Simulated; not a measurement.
# Li_i (void) in MgO (Fm-3m): charge-transition levels and formation energies

Aim: at which Fermi levels does Li_i (void) in MgO (Fm-3m) change its charge? The model is a cell of 54 host atoms with 1 Li put in.

Program: an electronic-structure code. Level of theory: place-levels on r2SCAN runs: charge-transition levels and formation energies with image-charge correction and potential alignment at the atomic sites; PAW set soft_1. Results are calculated unless marked as measured.

The experiments to compare with:

For MgO, rocksalt (bulk crystal), “Electronic structure of alkaline earth and post-transition metal oxides” (2009, arxiv:0908.1581) quotes earlier work: band gap (literature experimental gap) 7.83 eV [Literature value based on experiment; other listed experimental values range from 7.7 to …].

## 1. Set-up

The cell holds 55 atoms: 27 Mg, 27 O and 1 Li. Its edges and angles: a = 8.925 Å, b = 8.925 Å, c = 8.925 Å, α = 60.0°, β = 60.0°, γ = 60.0°. It derives from MgO (space group Fm-3m). Nearest the centre at fractional (0.250, 0.250, 0.917): Li55 at 0.00 Å, Mg25 at 1.82 Å, O2 at 1.82 Å, Mg19 at 1.82 Å, O24 at 1.82 Å, O12 at 1.82 Å, Mg7 at 1.82 Å, Mg29 at 1.82 Å.

Structure file:

```xyz
55
Lattice="0.0000 6.3112 6.3112 6.3112 0.0000 6.3112 6.3112 6.3112 0.0000" Properties=species:S:1:pos:R:3 pbc="T T T"
Mg    0.0000    0.0000    0.0000
O     2.1037    2.1037    2.1037
Mg    2.1037    2.1037    0.0000
O     4.2075    4.2075    2.1037
Mg    4.2075    4.2075    0.0000
O     6.3112    6.3112    2.1037
Mg    2.1037    0.0000    2.1037
O     4.2075    2.1037    4.2075
Mg    4.2075    2.1037    2.1037
O     6.3112    4.2075    4.2075
Mg    6.3112    4.2075    2.1037
O     8.4150    6.3112    4.2075
Mg    4.2075    0.0000    4.2075
O     6.3112    2.1037    6.3112
Mg    6.3112    2.1037    4.2075
O     8.4150    4.2075    6.3112
Mg    8.4150    4.2075    4.2075
O    10.5187    6.3112    6.3112
Mg    0.0000    2.1037    2.1037
O     2.1037    4.2075    4.2075
Mg    2.1037    4.2075    2.1037
O     4.2075    6.3112    4.2075
Mg    4.2075    6.3112    2.1037
O     6.3112    8.4150    4.2075
Mg    2.1037    2.1037    4.2075
O     4.2075    4.2075    6.3112
Mg    4.2075    4.2075    4.2075
O     6.3112    6.3112    6.3112
Mg    6.3112    6.3112    4.2075
O     8.4150    8.4150    6.3112
Mg    4.2075    2.1037    6.3112
O     6.3112    4.2075    8.4150
Mg    6.3112    4.2075    6.3112
O     8.4150    6.3112    8.4150
Mg    8.4150    6.3112    6.3112
O    10.5187    8.4150    8.4150
Mg    0.0000    4.2075    4.2075
O     2.1037    6.3112    6.3112
Mg    2.1037    6.3112    4.2075
O     4.2075    8.4150    6.3112
Mg    4.2075    8.4150    4.2075
O     6.3112   10.5187    6.3112
Mg    2.1037    4.2075    6.3112
O     4.2075    6.3112    8.4150
Mg    4.2075    6.3112    6.3112
O     6.3112    8.4150    8.4150
Mg    6.3112    8.4150    6.3112
O     8.4150   10.5187    8.4150
Mg    4.2075    4.2075    8.4150
O     6.3112    6.3112   10.5187
Mg    6.3112    6.3112    8.4150
O     8.4150    8.4150   10.5187
Mg    8.4150    8.4150    8.4150
O    10.5187   10.5187   10.5187
Li    7.3631    7.3631    3.1556
```

Screening for the image-charge correction: ε∞ = 3.24, ε0 = 10.37, from a response run on this crystal (DFPT, PBEsol) at that run's own cell.

The cell's shortest repeat is 8.9 Å.

## 2. The runs of each charge state

A transition level is the Fermi level at which two charge states cost the same, so each charge needs its own total energy, at its own relaxed structure.

Random displacements of about 0.05 Å break the site symmetry at the start, so that the relaxation can reach a distorted minimum if there is one. Forces are taken at one point at (¼, ¼, ¼). The cell holds 1 electron fewer than the neutral one, with a uniform background that keeps it neutral on the whole.

The sampling was tested on the host first: at the k-points planned (1x1x1 shifted 0.25 0.25 0.25) its energy lies 0.020 eV an atom from the dense-mesh value, under the bound of 0.02 eV set for this test; that bounds the host's error, not the defect's.

One state's input; the others differ in charge, spin, start and seed, and in occupations where the table says so.

File qp1.relax/input.yaml:

```yaml
crystal:
  lattice:
    - [0.0, 2.10374764, 2.10374764]
    - [2.10374764, 0.0, 2.10374764]
    - [2.10374764, 2.10374764, 0.0]
  atoms:
    - { symbol: Mg, position: [0.0, 0.0, 0.0] }
    - { symbol: O, position: [0.5, 0.5, 0.5] }
  supercell: [3, 3, 3]
  defects: [{ interstitial: { symbol: Li, position: [0.25, 0.25, 0.916667] } }]
total_charge: 1
basis:
  ecutwfc: 500
  xc_grid: 2
hamiltonian:
  xc: r2scan
  pseudopotentials: { kind: paw, paw: { folder: soft_1 } }
kpoints:
  mp_grid: { grid: [1, 1, 1], shift: [0.25, 0.25, 0.25] }
scf:
  occupations: { method: fixed }
  max_iter: 100
output:
  forces: true
  charged_corrections: { epsilon: 3.24, static_epsilon: 10.37 }
relax:
  f_tol: 0.02
  max_steps: 80
  random_displacement: { amplitude: 0.05, seed: 1627 }
checkpoint:
  write: "../qp1.relax.run"
  compress: false
  write_wavefunctions: true
  write_every: 100000
```

Launch:

```bash
$ dft run input.yaml --threads 4 --pin off --max-ram 7536MiB --backend cpu --events-out ev --progress --plain --runs-dir out
```

Defect states can disperse in a cell of this size, so the energy is taken again at a 2×2×2 shifted mesh, on the relaxed structure.

The run of this state that the levels use, under r2SCAN:

File qp1.point/input.yaml:

```yaml
crystal:
  checkpoint: "../qp1.relax.run"
  host: checkpoint
total_charge: 1
basis:
  ecutwfc: 500
  xc_grid: 2
hamiltonian:
  xc: r2scan
  pseudopotentials: { kind: paw, paw: { folder: soft_1 } }
kpoints:
  mp_grid: { grid: [2, 2, 2], shift: [0.5, 0.5, 0.5] }
scf:
  occupations: { method: fermi_dirac, width: 0.01 }
  max_iter: 100
output:
  forces: true
  eigenvalues: true
  charged_corrections:
    epsilon: 3.24
    static_epsilon: 10.37
    defect_position: [0.25, 0.25, 0.916667]
  eigenstates: { localisation: true }
  populations: true
  band_densities: [{ bands: [v1, v1] }, { bands: [c1, c1] }]
  write_density: true
  write_potential: true
  volumetric_format: npy
  elf: true
checkpoint:
  read: "../qp1.relax.run"
  write: "../qp1.point.run"
  compress: false
  write_wavefunctions: false
  write_every: 100000
```

Relaxations under r2SCAN at one point at (¼, ¼, ¼); times on 4 threads of Arm Neoverse V2, shared host:

| charge | moment (μB) | occupations | outcome | steps | largest displacement against the far atoms (Å) | time |
| --- | --- | --- | --- | --- | --- | --- |
| 0 | 1 | fixed | converged | 8 | 0.23 | 2.9 min |
| +1 | 0 | fixed | converged | 4 | 0.23 | 44 s |

Single points under r2SCAN at a 2×2×2 shifted mesh; times on 4 threads of Arm Neoverse V2, shared host:

| charge | moment (μB) | occupations | outcome | time |
| --- | --- | --- | --- | --- |
| 0 | 1 | fermi-dirac | converged | 2 min |
| +1 | 0 | fermi-dirac | converged | 48 s |

Distances (Å) from Li55 to the nearest atoms after relaxation with r2SCAN:

| charge | moment (μB) | 1. | 2. | 3. | 4. | 5. | 6. |
| --- | --- | --- | --- | --- | --- | --- | --- |
| 0 | 1 | O 1.78 | O 1.78 | O 1.78 | O 1.78 | Mg 2.05 | Mg 2.05 |
| +1 | 0 | O 1.78 | O 1.78 | O 1.78 | O 1.78 | Mg 2.04 | Mg 2.05 |

## 3. Placing the levels, r2SCAN

A charged cell interacts with its images and the background, and its potential has another zero than the host's. place-levels removes the first by a point-charge model, screened by the static dielectric constant since the ions have relaxed around the charge, and the second by comparing potentials at atoms far from the defect.

The host is a run of the defect-free crystal in the same cutoffs, grids and k-points, so that basis and sampling errors cancel in part in the differences. The host is run in a cell of 2 atoms on a matching mesh. Its band edges are searched through the zone by a band path, so the gap is smaller than, or equal to, that on the mesh. Chemical potentials are energies per atom of Li (bcc), run with the same functional and cutoff.

File levels.point.yaml:

```yaml
host:
  run: host.point.run
states: [q0_M1.point.run, qp1.point.run]
geometry_from:
  q0_M1.point.run: q0_M1.relax.run
  qp1.point.run: qp1.relax.run
chemical_potentials:
  Li:
    energy: -205.132397
    dataset: <sha256 of the dataset>
epsilon: 3.24
static_epsilon: 10.37
vertical:
  - { from: qp1.point.run, to: qp1.point_neutral.run }
```

Launch:

```bash
$ dft place-levels levels.point.yaml -- --threads 4 --pin off --max-ram 7536MiB
```

Numbers of over 12 decimals in the logs are rounded to 6 here.

Output:

```text
[... repeated set-up lines and file paths are left out, and long positions are rounded to six places ...]
(+1/0) 5.719 eV above the valence edge (+6.507 eV without the band-filling correction), in the conduction band
formation energy of charge +1: -0.357 eV with the Fermi level at the valence edge
formation energy of charge 0: +5.362 eV with the Fermi level at the valence edge
vertical +1 to 0: no energy, since no alignment is typed
  the change from vertical[0].from (qp1.point.run) to vertical[0].to (qp1.point_neutral.run): by its potential at epsilon 3.24 it stands at 0.270 0.272 0.936, with an rms radius of about 5.2 Å (3.0 3.0 3.0 Å across the planes of the cell's vectors); [...]
  edges by r2scan, gap 5.678 eV; the host is sampled to repeats of 17.85 Å
  the defect's cells are sampled to repeats of 17.85 Å, like sampling
  charge +1: -67667.8834 eV with its correction of +0.378 eV, at epsilon 10.37, aligned at sites: +0.1260 eV, mean over 22 atomic sites at or beyond 4.46 Å from the defect at [0.2500, 0.2500, 0.9167], with +0.000000 for the charge's moments and without [...]
  charge 0: +0.000 eV for its dipole among its images, +0.000 omitted
  of states[1] (qp1.point.run): it parts from the run at its places by a charge that spreads by about 3 Å along one vector (1.3 Å or more is wide), by its potential at epsilon 3.24, taken for that of held ions (one typed too small widens it), where the cell [...]
  of states[0] (q0_M1.point.run): a band-filling correction moves a carrier to the host's band edge, which changes its energy by -0.788 eV; [...]
  of vertical[0].from (qp1.point.run): it parts from the run at its places by a charge that spreads by about 3 Å along one vector (1.3 Å or more is wide), by its potential at epsilon 3.24, taken for that of held ions (one typed too small widens it), where the [...]
  of vertical[0].to (qp1.point_neutral.run): its moments are held at its close (magnetization.spin_locking), by a field of 0.418 eV a Bohr magneton, and its energy and levels are of the state that this holds: a run that lets them go can end lower; [...]
```

The job ended after 0.16 s (4 threads of Arm Neoverse V2, shared host).

Levels between the charges placed, in eV above the valence top:

|  | gap (eV) | (+1/0) |
| --- | --- | --- |
| r2SCAN | 5.68 | 5.72 |

Corrections by state:

| charge | moment (μB) | image terms and alignment (eV) | band filling (eV) | ε used | over the lowest of its charge, as the program ranks them, band filling apart (eV) |
| --- | --- | --- | --- | --- | --- |
| +1 | 0.0 | 0.378 | - | 10.37 | 0.000 |
| 0 | 1.0 | 0.000 | -0.788 | - | 0.000 |

The charged structures listed were also run neutral, and place-levels reads from each pair, by the potential or the spins, how wide the charge is by which they differ; that can be the carrier of either run.

| charge | rms radius (Å) | spread where it is widest against the cell (Å) | wide from (Å) | reading |
| --- | --- | --- | --- | --- |
| +1 | 5.2 | 3.01 | 1.26 | wide |

The neutral runs of these pairs need not share the spin of the lowest neutral state, and very wide values only mean spread over the cell.

From the program's caveats on the states, each cut to its opening words:

- charge +1: it parts from the run at its places by a charge that spreads by about 3 Å along one vector (1.3 Å or more is wide), by its potential at epsilon 3.24, taken for [...]
- charge +1: its alignment with the host at atomic sites is doubtful: the mean over the far sites moves by -0.0664 eV from their farther parts to their nearer, more than [...]
- charge 0 (1 μB): a band-filling correction moves a carrier to the host's band edge, which changes its energy by -0.788 eV
- charge 0 (1 μB): its alignment with the host at atomic sites is doubtful: the mean over the far sites moves by -0.0839 eV from their farther parts to their nearer, more than [...]
- charge 0 (1 μB): its moments are held at its close (magnetization.spin_locking), by a field of 0.418 eV a Bohr magneton, and its energy and levels are of the state that this [...]
- charge 0 (1 μB): flagged: stability check not made

The host's formation energy from the elements is -2.963 eV per atom; it sets how far the chemical potentials can move.

Formation energies (eV), Mg-rich (Δμ(Mg) = 0.00 eV, Δμ(O) = -5.93 eV, Δμ(Li) = 0.00 eV):

| charge | Fermi level at the valence top | at the conduction bottom |
| --- | --- | --- |
| +1 | -0.36 | 5.32 |
| 0 | 5.36 | 5.36 |

Formation energies (eV), O-rich (Δμ(O) = 0.00 eV, Δμ(Mg) = -5.93 eV, Δμ(Li) = 0.00 eV):

| charge | Fermi level at the valence top | at the conduction bottom |
| --- | --- | --- |
| +1 | -0.36 | 5.32 |
| 0 | 5.36 | 5.36 |

## 4. Effect of the sampling

The relaxations' own energies give the levels at their sampling, for comparison.

File levels.relax_mesh.yaml:

```yaml
host:
  run: host.relax.run
states: [q0_M1.relax.run, qp1.relax.run]
chemical_potentials:
  Li:
    energy: -205.132397
    dataset: <sha256 of the dataset>
```

Launch:

```bash
$ dft place-levels levels.relax_mesh.yaml -- --threads 4 --pin off --max-ram 7536MiB
```

Output:

```text
[...]
formation energy of charge +1: -0.352 eV with the Fermi level at the valence edge
formation energy of charge 0: +5.352 eV with the Fermi level at the valence edge
  edges by r2scan, gap 5.659 eV; the host is sampled to repeats of 8.93 Å
[... the lines on each state left out ...]
```

The job ended after 0.07 s (4 threads).

Levels between neighbouring charges, in eV above the valence top:

|  | gap (eV) | (+1/0) |
| --- | --- | --- |
| one point at (¼, ¼, ¼) | 5.66 | 5.70 |
| a 2×2×2 shifted mesh | 5.68 | 5.72 |

Going from one point at (¼, ¼, ¼) to a 2×2×2 shifted mesh moves formation energies against the elements by up to 0.01 eV; band-filling terms, which differ between samplings, are in these energies.

## 5. Results

* gap of the host: 5.68 eV (r2SCAN)
* level (plus 1/0): 5.72 eV above the valence top, past the conduction bottom (6.51 eV above the valence top without the band-filling term)
* lowest of the charges placed, just above the valence top (0.02 eV): +1
* lowest of the charges placed, just below the conduction bottom (0.02 eV): +1
* lowest formation energy at mid-gap of the charges run, Mg-rich: 2.48 eV
* lowest formation energy at mid-gap of the charges run, O-rich: 2.48 eV

What this shows: Of the charges placed (0 and +1), +1 is the lowest from 0.02 eV above the valence top to 0.02 eV below the conduction bottom, a gap of 5.68 eV. Charges above +1 and below 0 were not placed, so these runs say nothing of levels that involve them. States placed: +1 at 0 μB; 0 at 1 μB. Other spin states or structures, where not listed, weren't placed. The program finds carriers beyond a band edge of the host and adds a band-filling term at charge 0 (-0.79 eV); steps to such a charge show no bound level, and a defect level inside a band would be read the same way. Li is taken at its element; compounds, which aren't counted here, bound the chemical potentials and would shift these formation energies. Going from one point at (¼, ¼, ¼) to a 2×2×2 shifted mesh moves formation energies against the elements by up to 0.01 eV; band-filling terms, which differ between samplings, are in these energies. The program doubts the alignment of potentials for at least one state, a sign that the cell is small. Keep in mind: the images are only 8.9 Å apart; r2SCAN makes the gap too small and tends to spread out bound carriers; where a gas molecule sets a chemical potential or the host's formation energy, its binding is uncorrected.

Computed beside measured:

```
                             quantity  measured           r2SCAN
band gap (least gap of the host) (eV)      7.83  5.68 (-2.15 eV)
```

Measured values from arxiv:0908.1581 (2009).

Verdict: The band gap is off by -2.15 eV: a clear miss. Local and semilocal functionals usually give gaps below the measured ones. Zero-point and thermal motion shift the measured gap.

[Logs are printed without paths, hosts, clocks, repeated set-up lines and the standing remarks that a program may print on its own settings, such as how far it seeks lower states.]

[Hosts, paths, dates, database ids (printed as entryN), source tags and the programs' standing remarks are cut or masked in the printed files.]

[Where a table of states has a column of steps, it counts the stored structures, which are thinned; the runs took as many ionic steps or more.]

[A defect's name tells the site on which it was built; relaxed atoms can leave that site.]

[For some hosts the program warned that the k-mesh of the response run may be too coarse for force constants and the static dielectric constant; such warnings are not shown here.]
